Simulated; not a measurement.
# SiS2 (layers cut from the bulk crystal): band gap by G0W0 on PBE, part 2 of 3

How far does one-shot GW move the PBE gap of SiS2 (layers cut from the bulk crystal)?

PBE, then G0W0 on it, plane waves, PAW. Known limits of the many-body steps: finite bands, screening cutoff and k mesh; no spin-orbit coupling in G0W0; screening cutoff under 40 eV in some runs; crude mesh.

So far: The structure; Relaxing the structure.

### Step 3. The PBE band structure

Levels along a band path and on the mesh show where this functional puts the band edges.

This step: DFT, PBE, plane waves, PAW; PAW set soft_1.

The cell differs from the one that the last finished run ended in (c 33.200 → 29.500 Å).

Input file input.yaml:

```yaml
crystal:
  lattice:
    - [7.6832864117, 0.0, 0.0]
    - [0.0, 5.8594174778, 0.0]
    - [0.0, 0.0, 29.5]
  atoms:
    - { symbol: S, position: [0.6381132461, 0.0111577225, 0.4465568586] }
    - { symbol: S, position: [0.8618867539, 0.5111577225, 0.4465568586] }
    - { symbol: S, position: [0.1117276746, 0.9868682751, 0.4538040916] }
    - { symbol: S, position: [0.3882723254, 0.4868682751, 0.4538040916] }
    - { symbol: Si, position: [0.864250612, 0.8502751784, 0.4741294159] }
    - { symbol: Si, position: [0.635749388, 0.3502751784, 0.4741294159] }
    - { symbol: Si, position: [0.364250612, 0.5209850416, 0.5258705841] }
    - { symbol: Si, position: [0.135749388, 0.0209850416, 0.5258705841] }
    - { symbol: S, position: [0.8882723254, 0.8843919449, 0.5461959084] }
    - { symbol: S, position: [0.6117276746, 0.3843919449, 0.5461959084] }
    - { symbol: S, position: [0.1381132461, 0.3601024975, 0.5534431414] }
    - { symbol: S, position: [0.3618867539, 0.8601024975, 0.5534431414] }
  periodic: [true, true, false]
kpoints:
  mp_grid: { grid: [2, 4, 1] }
  band_path:
    path: [[0, 0, 0], [0.5, 0, 0], [0.5, 0.5, 0], [0, 0.5, 0], [0, 0, 0]]
    npoints: 10
hamiltonian:
  xc: pbe
  pseudopotentials: { kind: paw, paw: { folder: soft_1 } }
scf:
  occupations: { method: fermi_dirac, width: 0.02 }
  n_extra_bands: 8
output:
  eigenvalues: true
  forces: true
  stress: true
  write_density: true
  write_potential: true
  elf: true
  volumetric_format: npy
```

On the command line:

```bash
$ dft run input.yaml --threads 4 --pin off --max-ram 17510MiB --backend cpu --events-out ev --progress --plain --runs-dir out
```

Numbers of over 12 decimals in the logs are rounded to 6 here.

What it wrote:

```text
[...]
Crystal: 12 atoms, lattice volume = 1328.078 Å³
Basis set: ecut = 420 eV, 25893 PW (Γ), exchange–correlation on 108×80×400 points (8 copies of the dense FFT grid, shifted against one another)
Bands: 40, of which v1, the nominal top of the filled ones, is band 32 counted from 1 (31 counted from 0)
Symmetry: 4 space group operations
[...]
k-points: 6 of 8
[...]
SCF iter   1: F=—  HF=-9769.349611 eV  |F-HF|=—  |Δ(HF+E_count)|=         —  Δρ=2.02e-2  dr2=5.98e0  ethr=3.10e-3  ⟨swp⟩=18.0  Hψ=2175  notcnv=0
[...]
SCF iter   9: F=-9767.564962 eV  HF=-9767.564962 eV  |F-HF|=1.72e-8  |Δ(HF+E_count)|=   4.75e-8  Δρ=1.16e-6  dr2=1.57e-8  ethr=1.56e-10  ⟨swp⟩=32.3  Hψ=3304  notcnv=0
SCF 1 converged in 9 iterations: F = -9767.564962 eV  dr2 = 1.57e-8
[...]
NSCF: frozen V_eff on 41 k-points
SCF converged after 9 iterations
Free energy (F): -9767.564962 eV
[...]
Internal energy: -9767.564962 eV  (E = F + TS)
E sigma→0 (E₀):  -9767.564962 eV
Fermi energy:    -4.841399 eV
[...]
--- Forces (eV/Å), atoms counted from 1 ---
  atom   1  S      0.01079430     0.01227242    -0.08601076
  atom   2  S     -0.01079430     0.01227242    -0.08601076
  atom   3  S     -0.01304148    -0.00968793    -0.06803397
  atom   4  S      0.01304148    -0.00968793    -0.06803397
  atom   5  Si     0.01023878     0.00519095    -0.04460283
  atom   6  Si    -0.01023878     0.00519095    -0.04460283
  atom   7  Si     0.01023878    -0.00519095     0.04460283
  atom   8  Si    -0.01023878    -0.00519095     0.04460283
  atom   9  S      0.01304148     0.00968793     0.06803397
  atom  10  S     -0.01304148     0.00968793     0.06803397
  atom  11  S      0.01079430    -0.01227242     0.08601076
  atom  12  S     -0.01079430    -0.01227242     0.08601076
  max |Σ_I F_I| component: 3.47e-18 eV/Å
--- 2D stress c σ (N/m, compression-positive) ---
        0.947092      -0.000000       0.000000
       -0.000000       0.944888       0.000000
        0.000000       0.000000       0.000000
  P = ½ c Tr σ = 0.9460 N/m
--- Band table (eV; the first three rows and the last of 6) ---
  k-point 0: bands = [... 28 lower, -6.8133, -6.7880, -6.7291, -6.5801, -3.0273, -2.7614, -2.4205, -2.2673, ... 4 higher]
  k-point 1: bands = [... 28 lower, -7.0256, -6.9201, -6.7921, -6.7453, -2.9765, -2.7691, -2.7075, -2.2018, ... 4 higher]
  k-point 2: bands = [... 28 lower, -6.7454, -6.7454, -6.6779, -6.6779, -3.1772, -3.1772, -2.6235, -2.6235, ... 4 higher]
  k-point 5: bands = [... 28 lower, -6.8529, -6.8529, -6.5228, -6.5228, -2.4781, -2.4781, -2.3387, -2.3387, ... 4 higher]
  ° read free of the cell's end (the report's vacuum.weakly_bound_levels)
```

The job ended after 30 s (4 threads of Arm Neoverse V1, shared host; peak memory 2.1 GiB).

Reading the cycles: dr2 is the Hartree energy of the density residual (eV), the measure of convergence; HF is the Harris–Foulkes estimate of the energy, which meets the free energy F at convergence.

Numbers from this step:

| Quantity | Value |
| --- | --- |
| filled bands | 32 |
| gap | 3.285 eV |
| valence top at | k = (0.500, 0.350, 0.000) |
| conduction bottom at | k = (0.000, 0.450, 0.000) |
| least direct gap | 3.478 eV |
| cell height | 29.50 Å |
| thickness between outer atoms | 3.153 Å |
| ionisation potential (top face) | 6.483 eV |
| electron affinity (top face) | 3.197 eV |

Over mesh and path the gap is 3.285 eV, from k = (0.500, 0.350, 0.000) to k = (0.000, 0.450, 0.000). The least direct gap found is 3.478 eV, at k = (0.000, 0.450, 0.000). On the 2×4×1 mesh alone the same run gives 3.346 eV, so that mesh misses an edge of PBE: 3.346 − 3.285 = +0.061 eV.

The electronic bands at the labelled points (eV, zero at the top of the highest nominally filled band):

```
  point  band 29  band 30  band 31  band 32  band 33  band 34  band 35  band 36
      Γ    -0.33    -0.31    -0.25    -0.10     3.46     3.72     4.06     4.22
halfway    -0.39    -0.37    -0.27    -0.24     3.58     4.06     4.25     4.38
      X    -0.60    -0.60    -0.29    -0.29     3.94     3.94     4.38     4.38
halfway    -0.53    -0.53    -0.05    -0.05     3.95     3.95     4.05     4.05
      S    -0.37    -0.37    -0.04    -0.04     4.00     4.00     4.14     4.14
halfway    -0.34    -0.34    -0.10    -0.10     3.57     3.57     3.94     3.94
      Y    -0.26    -0.26    -0.20    -0.20     3.31     3.31     3.86     3.86
halfway    -0.54    -0.44    -0.31    -0.26     3.51     3.71     3.78     4.28
      Γ    -0.33    -0.31    -0.25    -0.10     3.46     3.72     4.06     4.22
```

Valence density in the ca plane at fractional y = 0.011, with atoms of S and Si within 0.2 Å of it. It is the smooth field of the valence electrons, not physical close to the nuclei.

Values in units of 1e-1 e/Å³, 11 rows by 16 columns, each cell a mean:
```
0.0 0.0 0.0 0.0 0.0 0.0 0.2 2.3 3.4 2.9 7.5 2.8 0.1 0.0 0.0 0.0
0.0 0.0 0.0 0.0 0.0 0.0 0.3 1.7 2.6 2.8 7.4 3.2 0.2 0.0 0.0 0.0
0.0 0.0 0.0 0.0 0.0 0.1 1.1 6.3 4.7 1.3 2.2 1.0 0.1 0.0 0.0 0.0
0.0 0.0 0.0 0.0 0.0 0.1 3.0 8.6 7.2 0.7 0.3 0.2 0.0 0.0 0.0 0.0
0.0 0.0 0.0 0.0 0.0 0.1 2.3 9.2 6.4 0.5 0.3 0.2 0.0 0.0 0.0 0.0
0.0 0.0 0.0 0.0 0.0 0.0 0.5 2.8 1.6 0.5 1.5 1.1 0.1 0.0 0.0 0.0
0.0 0.0 0.0 0.0 0.0 0.0 0.1 0.3 0.3 0.8 4.4 3.0 0.3 0.0 0.0 0.0
0.0 0.0 0.0 0.0 0.0 0.0 0.1 0.7 0.8 1.5 5.1 2.8 0.3 0.0 0.0 0.0
0.0 0.0 0.0 0.0 0.0 0.0 0.6 5.6 5.5 3.1 4.0 1.4 0.1 0.0 0.0 0.0
0.0 0.0 0.0 0.0 0.0 0.0 1.4 8.4 9.3 4.2 2.4 0.9 0.1 0.0 0.0 0.0
0.0 0.0 0.0 0.0 0.0 0.0 0.8 7.6 7.8 3.6 4.8 1.2 0.1 0.0 0.0 0.0
```
Columns run along c (16.0 Å, from fractional 0.19 to 0.74 of the cell), rows up along a (7.7 Å). Atoms in or near the plane, at fractional coordinates: S at (0.45, 0.64), S at (0.45, 0.11), Si at (0.53, 0.14).

ELF in the ca plane at fractional y = 0.011, with atoms of S and Si within 0.2 Å of it. It is the smooth field of the valence electrons, not physical close to the nuclei.

Ten even steps from '0' (0.00) to '9' (0.93), each cell a mean:
```
00000000000024688632478886410000000000000000
00000000000001356533578998631000000000000000
00000000000001244334689999741000000000000000
00000000001234566544689999741000000000000000
00000000024678888742368988531000000000000000
00000000136899878741124553200000000000000000
00000000247999415752000000000000000000000000
00000000257998205873000000000000000000000000
00000000146899658972000000000000000000000000
00000000125799999851002222100000000000000000
00000000012468888620136776421000000000000000
00000000000123443100378998752100000000000000
00000000000000000001478988763100000000000000
00000000000000000001478887753100000000000000
00000000000023443212478776531000000000000000
00000000001368887644578764310000000000000000
00000000002689988887445642100000000000000000
00000000013699834898443331000000000000000000
00000000013689611798433331000000000000000000
00000000002579744776447752000000000000000000
00000000000357888753479864100000000000000000
```
Columns run along c (16.0 Å, from fractional 0.26 to 0.81 of the cell), rows up along a (7.7 Å). Atoms in or near the plane, at fractional coordinates: S at (0.45, 0.64), S at (0.45, 0.11), Si at (0.53, 0.14).

(Continued in part 3 of 3.)

[Paths, hosts, dates, memory and timing lines, banners, echoed tables and standing remarks are left out of the program output.]

[Logs are printed without paths, hosts, clocks, repeated set-up lines and the standing remarks that a program may print on its own settings, such as how far it seeks lower states.]

[Runs of the session that timed out or met a known fault of the program may be left out.]

[Cells called generated may have been cut or substituted from an entry of the Crystallography Open Database or the Materials Project.]

[Hosts, paths, dates, database ids (printed as entryN), source tags and the programs' standing remarks are cut or masked in the printed files.]
